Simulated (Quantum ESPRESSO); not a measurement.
# Bands by layer and vacuum level of monolayer T-VS2, part 3 of 5

Wanted: the bands by layer, the work function or ionisation potential, and valence spectra of monolayer T-VS2.

Quantum ESPRESSO 7.5; DFT, PBEsol, plane waves, ultrasoft GBRV pseudopotentials, scalar-relativistic.

So far. Step 2 (The crystal that the slab is cut from): The run ends at a pressure of -5.36 GPa, with forces up to 0.087 eV/Å.

## Step 4: Self-consistent run

The self-consistent run comes first.

Contents of scf.in:

```
&control
  calculation = 'scf'
  prefix = 'pes'
  outdir = './tmp'
  pseudo_dir = './pp'
  tprnfor = .true.
/
&system
  ibrav = 0
  nat = 3
  ntyp = 2
  ecutwfc = 40.0
  ecutrho = 200.0
  occupations = 'smearing'
  nbnd = 21
  smearing = 'fd'
  degauss = 0.00367
  nspin = 2
  starting_magnetization(2) = 0.154
/
&electrons
  conv_thr = 3e-09
  mixing_beta = 0.3
  electron_maxstep = 120
  mixing_mode = 'local-TF'
/
ATOMIC_SPECIES
S 32.0600 s_pbesol_v1.4.uspp.F.UPF
V 50.9415 v_pbesol_v1.4.uspp.F.UPF
CELL_PARAMETERS angstrom
 3.268549810 0.000000000 0.000000000
 -1.634274910 2.830645850 0.000000000
 0.000000000 0.000000000 17.846141430
ATOMIC_POSITIONS crystal
S 0.333333330 0.666666670 0.578994370
V 0.666666670 0.333333330 0.500000000
S 0.000000000 0.000000000 0.421005630
K_POINTS automatic
12 12 1 0 0 0
```

Command:

```
> OMP_NUM_THREADS=1 mpirun -n 8 pw.x -nk 8 -in scf.in > scf.out
```

Output:

```text
[banner, memory and clock lines left out]
Program PWSCF v.7.5 starts

          URL

     Message from routine setup:
     using ibrav=0 with symmetry is DISCOURAGED, use correct ibrav instead

     G-vector sticks info

     bravais-lattice index     =            0
     lattice parameter (alat)  =       6.1767  a.u.
     unit-cell volume          =    1114.2473 (a.u.)^3
     number of atoms/cell      =            3
     number of atomic types    =            2
     number of electrons       =        25.00
     number of Kohn-Sham states=           21
     kinetic-energy cutoff     =      40.0000  Ry
     charge density cutoff     =     200.0000  Ry
     scf convergence threshold =      3.0E-09
     mixing beta               =       0.3000
     number of iterations used =            8  local-TF  mixing
     Exchange-correlation= SLA  PW   PSX  PSC
                           (   1   4  10   8   0   0   0)

     celldm(1)=   6.176664  celldm(2)=   0.000000  celldm(3)=   0.000000
     celldm(4)=   0.000000  celldm(5)=   0.000000  celldm(6)=   0.000000

     crystal axes: (cart. coord. in units of alat)
               a(1) = (   1.000000   0.000000   0.000000 )
               a(2) = (  -0.500000   0.866025   0.000000 )
               a(3) = (   0.000000   0.000000   5.459957 )

     reciprocal axes: (cart. coord. in units 2 pi/alat)
               b(1) = (  1.000000  0.577351 -0.000000 )
               b(2) = (  0.000000  1.154701  0.000000 )
               b(3) = (  0.000000 -0.000000  0.183152 )

     PseudoPot. # 1 for S  read from file:
     ./pp/s_pbesol_v1.4.uspp.F.UPF
     Pseudo is Ultrasoft + core correction, Zval =  6.0
     Generated by new atomic code, or converted to UPF format
     Using radial grid of  907 points,  6 beta functions with:
                l(1) =   0
                l(2) =   0
                l(3) =   1
                l(4) =   1
                l(5) =   2
                l(6) =   2
     Q(r) pseudized with  8 coefficients,  rinner =    1.300   1.300   1.300
                                                       1.300   1.300

     PseudoPot. # 2 for V  read from file:
     ./pp/v_pbesol_v1.4.uspp.F.UPF
     Pseudo is Ultrasoft + core correction, Zval = 13.0
     Generated by new atomic code, or converted to UPF format
     Using radial grid of  853 points,  6 beta functions with:
                l(1) =   0
                l(2) =   0
                l(3) =   1
                l(4) =   1
                l(5) =   2
                l(6) =   2
     Q(r) pseudized with  8 coefficients,  rinner =    1.100   1.100   1.100
                                                       1.100   1.100

     atomic species   valence    mass     pseudopotential
     S                 6.00    32.06000     S ( 1.00)
     V                13.00    50.94150     V ( 1.00)

     Starting magnetic structure
     atomic species   magnetization
     S               0.000
     V               0.154

     12 Sym. Ops., with inversion, found ( 6 have fractional translation)

   Cartesian axes

     site n.     atom                  positions (alat units)
         1        S      tau(   1) = (  -0.0000000   0.5773500   3.1612844  )
         2        V      tau(   2) = (   0.5000000   0.2886750   2.7299785  )
         3        S      tau(   3) = (   0.0000000   0.0000000   2.2986726  )

     number of k points=    19  Fermi-Dirac smearing, width (Ry)=  0.0037
                       cart. coord. in units 2pi/alat
        k(    1) = (   0.0000000   0.0000000   0.0000000), wk =   0.0069444
        k(    2) = (   0.0000000   0.0962251   0.0000000), wk =   0.0416667
        k(    3) = (   0.0000000   0.1924502   0.0000000), wk =   0.0416667
        k(    4) = (   0.0000000   0.2886753   0.0000000), wk =   0.0416667
        k(    5) = (   0.0000000   0.3849004   0.0000000), wk =   0.0416667
        k(    6) = (   0.0000000   0.4811254   0.0000000), wk =   0.0416667
        k(    7) = (   0.0000000  -0.5773505   0.0000000), wk =   0.0208333
        k(    8) = (   0.0833333   0.1443376   0.0000000), wk =   0.0416667
        k(    9) = (   0.0833333   0.2405627   0.0000000), wk =   0.0833333
        k(   10) = (   0.0833333   0.3367878   0.0000000), wk =   0.0833333
        k(   11) = (   0.0833333   0.4330129   0.0000000), wk =   0.0833333
        k(   12) = (   0.0833333   0.5292380   0.0000000), wk =   0.0833333
        k(   13) = (   0.1666667   0.2886753   0.0000000), wk =   0.0416667
        k(   14) = (   0.1666667   0.3849004   0.0000000), wk =   0.0833333
        k(   15) = (   0.1666667   0.4811254   0.0000000), wk =   0.0833333
        k(   16) = (   0.1666667   0.5773505   0.0000000), wk =   0.0416667
        k(   17) = (   0.2500000   0.4330129   0.0000000), wk =   0.0416667
        k(   18) = (   0.2500000   0.5292380   0.0000000), wk =   0.0833333
        k(   19) = (   0.3333333   0.5773505   0.0000000), wk =   0.0138889

     Dense  grid:    53095 G-vectors     FFT dimensions: (  27,  27, 160)

     Smooth grid:    38199 G-vectors     FFT dimensions: (  27,  27, 135)

     Generating pointlists ...
     new r_m :   0.2973 (alat units)  1.8362 (a.u.) for type    1
     new r_m :   0.2973 (alat units)  1.8362 (a.u.) for type    2

     Initial potential from superposition of free atoms

     starting charge      24.9988, renormalised to      25.0000

     negative rho (up, down):  1.104E-03 8.088E-04
     Starting wfcs are   18 randomized atomic wfcs +    3 random wfcs

     per-process dynamical memory:    60.2 Mb

     Self-consistent Calculation

     iteration #  1     ecut=    40.00 Ry     beta= 0.30
     Davidson diagonalization with overlap
     ethr =  1.00E-02,  avg # of iterations =  6.6

     Threshold (ethr) on eigenvalues was too large:
     Diagonalizing with lowered threshold

     Davidson diagonalization with overlap
     ethr =  6.15E-04,  avg # of iterations =  2.6

     negative rho (up, down):  9.865E-04 1.109E-03

     total energy              =    -193.20321984 Ry
     estimated scf accuracy    <       0.16306117 Ry

     total magnetization       =     0.98 Bohr mag/cell
     absolute magnetization    =     1.34 Bohr mag/cell

     iteration #  2     ecut=    40.00 Ry     beta= 0.30
     Davidson diagonalization with overlap
     ethr =  6.52E-04,  avg # of iterations =  1.4

     negative rho (up, down):  8.327E-04 1.383E-03

     total energy              =    -193.20268198 Ry
     estimated scf accuracy    <       0.07933124 Ry

     total magnetization       =     0.97 Bohr mag/cell
     absolute magnetization    =     1.36 Bohr mag/cell

[...]
Davidson diagonalization with overlap
     ethr =  1.22E-09,  avg # of iterations =  3.8

     negative rho (up, down):  9.358E-04 1.614E-03

     total energy              =    -193.19941674 Ry
     estimated scf accuracy    <       0.00000007 Ry

     total magnetization       =     0.60 Bohr mag/cell
     absolute magnetization    =     0.77 Bohr mag/cell

     iteration # 19     ecut=    40.00 Ry     beta= 0.30
     Davidson diagonalization with overlap
     ethr =  2.95E-10,  avg # of iterations =  2.0

     negative rho (up, down):  9.143E-04 1.608E-03

     total energy              =    -193.19941395 Ry
     estimated scf accuracy    <       0.00000003 Ry

     total magnetization       =     0.60 Bohr mag/cell
     absolute magnetization    =     0.77 Bohr mag/cell

     iteration # 20     ecut=    40.00 Ry     beta= 0.30
     Davidson diagonalization with overlap
     ethr =  1.23E-10,  avg # of iterations =  4.5

     negative rho (up, down):  9.201E-04 1.605E-03

     total energy              =    -193.19941565 Ry
     estimated scf accuracy    <       0.00000002 Ry

     total magnetization       =     0.61 Bohr mag/cell
     absolute magnetization    =     0.78 Bohr mag/cell

     iteration # 21     ecut=    40.00 Ry     beta= 0.30
     Davidson diagonalization with overlap
     ethr =  9.84E-11,  avg # of iterations =  3.9

     negative rho (up, down):  9.188E-04 1.604E-03

     Magnetic moment per site  (integrated on atomic sphere of radius R)
     atom   1 (R=0.297)  charge=  3.9502  magn= -0.0264
     atom   2 (R=0.297)  charge= 10.6678  magn=  0.5457
     atom   3 (R=0.297)  charge=  3.9502  magn= -0.0264

     End of self-consistent calculation

 ------ SPIN UP ------------

          k = 0.0000 0.0000 0.0000 (  4771 PWs)   bands (ev):

   -65.9438 -39.8847 -39.8847 -39.8202 -15.2570 -13.8882  -6.3076  -4.1852
    -4.1852  -2.7952  -1.5514  -1.5514  -0.9059  -0.8204  -0.8204   2.2448
     2.2448   3.9946   4.3326   4.9790   5.4478

          k = 0.0000 0.0962 0.0000 (  4775 PWs)   bands (ev):

   -65.9431 -39.8923 -39.8865 -39.8188 -15.1624 -13.8466  -6.2035  -4.4682
    -4.1497  -2.5693  -2.0402  -1.8450  -1.1766  -0.5735  -0.4866   1.8829
     2.1595   4.1383   4.4628   5.1320   5.8932

          k = 0.0000 0.1925 0.0000 (  4751 PWs)   bands (ev):

   -65.9411 -39.9128 -39.8913 -39.8150 -14.8896 -13.7298  -5.9060  -4.9834
    -4.0680  -3.1758  -2.2725  -2.2702  -1.3416  -0.2979  -0.2558   1.3372
     2.0090   4.5330   4.8333   5.5379   6.5886

          k = 0.0000 0.2887 0.0000 (  4751 PWs)   bands (ev):

   -65.9384 -39.9407 -39.8978 -39.8098 -14.4749 -13.5624  -5.5586  -5.3895
    -4.3899  -4.0139  -2.5544  -2.3556  -1.5562  -0.2469  -0.1368   1.2910
     1.9544   5.1112   5.3681   6.1136   6.5284

          k = 0.0000 0.3849 0.0000 (  4749 PWs)   bands (ev):

   -65.9357 -39.9685 -39.9044 -39.8046 -13.9917 -13.3851  -6.0465  -5.4070
    -4.8416  -4.0538  -2.8267  -2.6132  -1.7156  -0.3721  -0.0790   1.7256
     2.0012   5.2609   6.0802   6.3414   6.4838

          k = 0.0000 0.4811 0.0000 (  4760 PWs)   bands (ev):

   -65.9337 -39.9887 -39.9092 -39.8008 -13.5705 -13.2494  -6.7159  -5.6911
    -4.5116  -4.1380  -3.2216  -2.5425  -1.8127  -0.5237  -0.0687   2.0627
     2.1964   5.0012   5.5834   6.6676   7.0056

          k = 0.0000-0.5774 0.0000 (  4768 PWs)   bands (ev):

   -65.9330 -39.9961 -39.9109 -39.7994 -13.3938 -13.2000  -7.0089  -5.7433
    -4.4394  -4.1768  -3.2983  -2.4966  -1.8554  -0.5884  -0.0809   2.0874
     2.3808   5.0650   5.1835   6.5478   7.2028

          k = 0.0833 0.1443 0.0000 (  4741 PWs)   bands (ev):

   -65.9417 -39.9059 -39.8901 -39.8162 -14.9785 -13.7674  -6.0019  -4.8355
    -4.1095  -2.7043  -2.4660  -2.2136  -1.2200  -0.3953  -0.2930   1.5566
     1.9235   4.4072   4.7135   5.4105   6.4745

          k = 0.0833 0.2406 0.0000 (  4744 PWs)   bands (ev):

[...]
1.7326   4.9068   5.1757   5.9115   7.0551

          k = 0.0833 0.3368 0.0000 (  4761 PWs)   bands (ev):

[...]
1.8920   5.4806   5.7527   6.5270   6.8527

          k = 0.0833 0.4330 0.0000 (  4768 PWs)   bands (ev):

[...]
2.1589   5.3684   6.2364   6.6133   6.9067

          k = 0.0833 0.5292 0.0000 (  4766 PWs)   bands (ev):

[...]
2.3166   5.2918   5.6210   6.9085   7.3412

          k = 0.1667 0.2887 0.0000 (  4766 PWs)   bands (ev):

[...]
1.7987   5.5047   5.6543   6.4927   7.3569

          k = 0.1667 0.3849 0.0000 (  4762 PWs)   bands (ev):

[...]
2.1114   5.8790   6.2857   7.0483   7.2969

          k = 0.1667 0.4811 0.0000 (  4769 PWs)   bands (ev):

[...]
2.2176   5.7679   6.4105   7.1660   7.8247

          k = 0.1667 0.5774 0.0000 (  4752 PWs)   bands (ev):

[...]
2.1740   5.8637   6.0366   7.5921   7.8524

          k = 0.2500 0.4330 0.0000 (  4748 PWs)   bands (ev):

[...]
------ SPIN DOWN ----------

[...]
k = 0.0000-0.5774 0.0000 (  4768 PWs)   bands (ev):

[...]
k = 0.0833 0.5292 0.0000 (  4766 PWs)   bands (ev):

[...]
2.6124   5.3676   5.6958   6.9761   7.4508

          k = 0.1667 0.2887 0.0000 (  4766 PWs)   bands (ev):

[...]
2.0592   5.5215   5.6930   6.4982   7.4053

          k = 0.1667 0.3849 0.0000 (  4762 PWs)   bands (ev):

[...]
2.3913   5.9439   6.3098   7.0985   7.3640

          k = 0.1667 0.4811 0.0000 (  4769 PWs)   bands (ev):

[...]
2.5070   5.8527   6.4932   7.2054   7.8741

          k = 0.1667 0.5774 0.0000 (  4752 PWs)   bands (ev):

   -65.3033 -39.3945 -39.3340 -39.1310 -13.2839 -13.1796  -6.5800  -5.6994
    -4.3933  -4.1953  -3.6765  -3.3716  -0.6033   0.1242   0.3961   1.6979
     2.4657   5.9779   6.0941   7.6463   7.9066

          k = 0.2500 0.4330 0.0000 (  4748 PWs)   bands (ev):

   -65.3040 -39.3823 -39.3380 -39.1323 -13.4500 -13.2197  -5.9238  -5.7868
    -4.5587  -4.1159  -4.1105  -3.1789  -0.3123   0.0864   0.2972   1.3644
     2.4563   6.2699   6.4836   7.3861   7.8438

          k = 0.2500 0.5292 0.0000 (  4756 PWs)   bands (ev):

   -65.3030 -39.3833 -39.3500 -39.1303 -13.2132 -13.1517  -6.1562  -5.7328
    -4.9709  -4.2105  -3.8334  -3.5348  -0.2621   0.1783   0.2667   1.5265
     2.2451   6.2840   6.6710   7.2693   8.6998

          k = 0.3333 0.5774 0.0000 (  4776 PWs)   bands (ev):

   -65.3026 -39.3691 -39.3691 -39.1296 -13.1267 -13.1267  -5.7504  -5.7504
    -5.6074  -4.1739  -3.7515  -3.7515  -0.1368   0.2100   0.2100   1.8163
     1.8163   6.3087   7.1431   7.1431   8.2891

     the Fermi energy is    -1.0183 ev

!    total energy              =    -193.19941684 Ry
     estimated scf accuracy    <          1.6E-09 Ry
     smearing contrib. (-TS)   =      -0.00120413 Ry
     internal energy E=F+TS    =    -193.19821271 Ry

     The total energy is F=E-TS. E is the sum of the following terms:
     one-electron contribution =    -895.34302770 Ry
     hartree contribution      =     447.66171022 Ry
     xc contribution           =     -36.08243625 Ry
     ewald contribution        =     290.56554102 Ry

     total magnetization       =     0.60 Bohr mag/cell
     absolute magnetization    =     0.77 Bohr mag/cell

     convergence has been achieved in  21 iterations

     negative rho (up, down):  9.188E-04 1.604E-03

     Forces acting on atoms (cartesian axes, Ry/au):

     atom    1 type  1   force =     0.00000000    0.00000000    0.00186983
     atom    2 type  2   force =     0.00000000    0.00000000    0.00000000
     atom    3 type  1   force =    -0.00000000   -0.00000000   -0.00186983

     Total force =     0.002644     Total SCF correction =     0.000004

     XML data file, charge density, pseudopotentials, collected wavefunctions

                                        0.00s GPU  (     545 calls)
```

The job ended after 56 s (8 MPI ranks of Arm Neoverse N1, shared host).

This step gave:

- free energy: -2628.6120 eV
- site moments: -0.0264, 0.5457, -0.0264 μB

The cell carries a net spin moment of 0.60 μB and an absolute one of 0.77 μB.

## Step 5: Planar potential and vacuum level

pp.x writes the bare plus Hartree potential and average.x takes its planar mean, whose flat part in the vacuum is the vacuum level.

Contents of pp.in:

```
&inputpp
  prefix = 'pes'
  outdir = './tmp'
  filplot = 'v.dat'
  plot_num = 11
/
```

Contents of average.in:

```
1
v.dat
1.0
400
3
3.779
```

Command:

```
> OMP_NUM_THREADS=1 pp.x -in pp.in > pp.out
> OMP_NUM_THREADS=1 average.x < average.in > average.out
```

Output:

```text
[banner, memory and clock lines left out]
Program POST-PROC v.7.5 starts

          URL

     ./tmp/pes.save/

     IMPORTANT: XC functional enforced from input :
     Exchange-correlation= PBESOL
                           (   1   4  10   8   0   0   0)
     Any further DFT definition will be discarded
     Please, verify this is what you really want

     G-vector sticks info

     negative rho (up, down):  9.188E-04 1.604E-03

     Calling punch_plot, plot_num =  11
     Writing data to file  v.dat
     Message from routine chdens:
     namelist plot not found or invalid, exiting
```

Elapsed: 2.5 s, on 1 MPI rank.

Numbers from this step:

- work function, upper face: 5.615 eV
- work function, lower face: 5.615 eV

From the Fermi level. Table of planar mean, electrostatic potential by z:

| z (Å) | planar mean, electrostatic potential (eV) |
| --- | --- |
| 0 | 5.62 |
| 1 | 5.62 |
| 2 | 5.62 |
| 3 | 5.62 |
| 4 | 5.61 |
| 5 | 5.60 |
| 6 | 5.22 |
| 7 | -3.54 |
| 8 | -7.57 |
| 9 | -14.4 |
| 10 | -10.0 |
| 11 | -0.204 |
| 12 | 5.37 |
| 13 | 5.60 |
| 14 | 5.61 |
| 15 | 5.62 |
| 16 | 5.62 |
| 17 | 5.62 |

[end of part 3 of 5]

[Logs are printed without paths, hosts, clocks, repeated set-up lines and the standing remarks that a program may print on its own settings, such as how far it seeks lower states.]

[Hosts, paths, dates, database ids (printed as entryN), source tags and the programs' standing remarks are cut or masked in the printed files.]

[Maps of the electrostatic potential energy from the unnamed code leave out the sawtooth potential of an applied field or a dipole correction, so their vacuum need not be flat; work functions include it.]
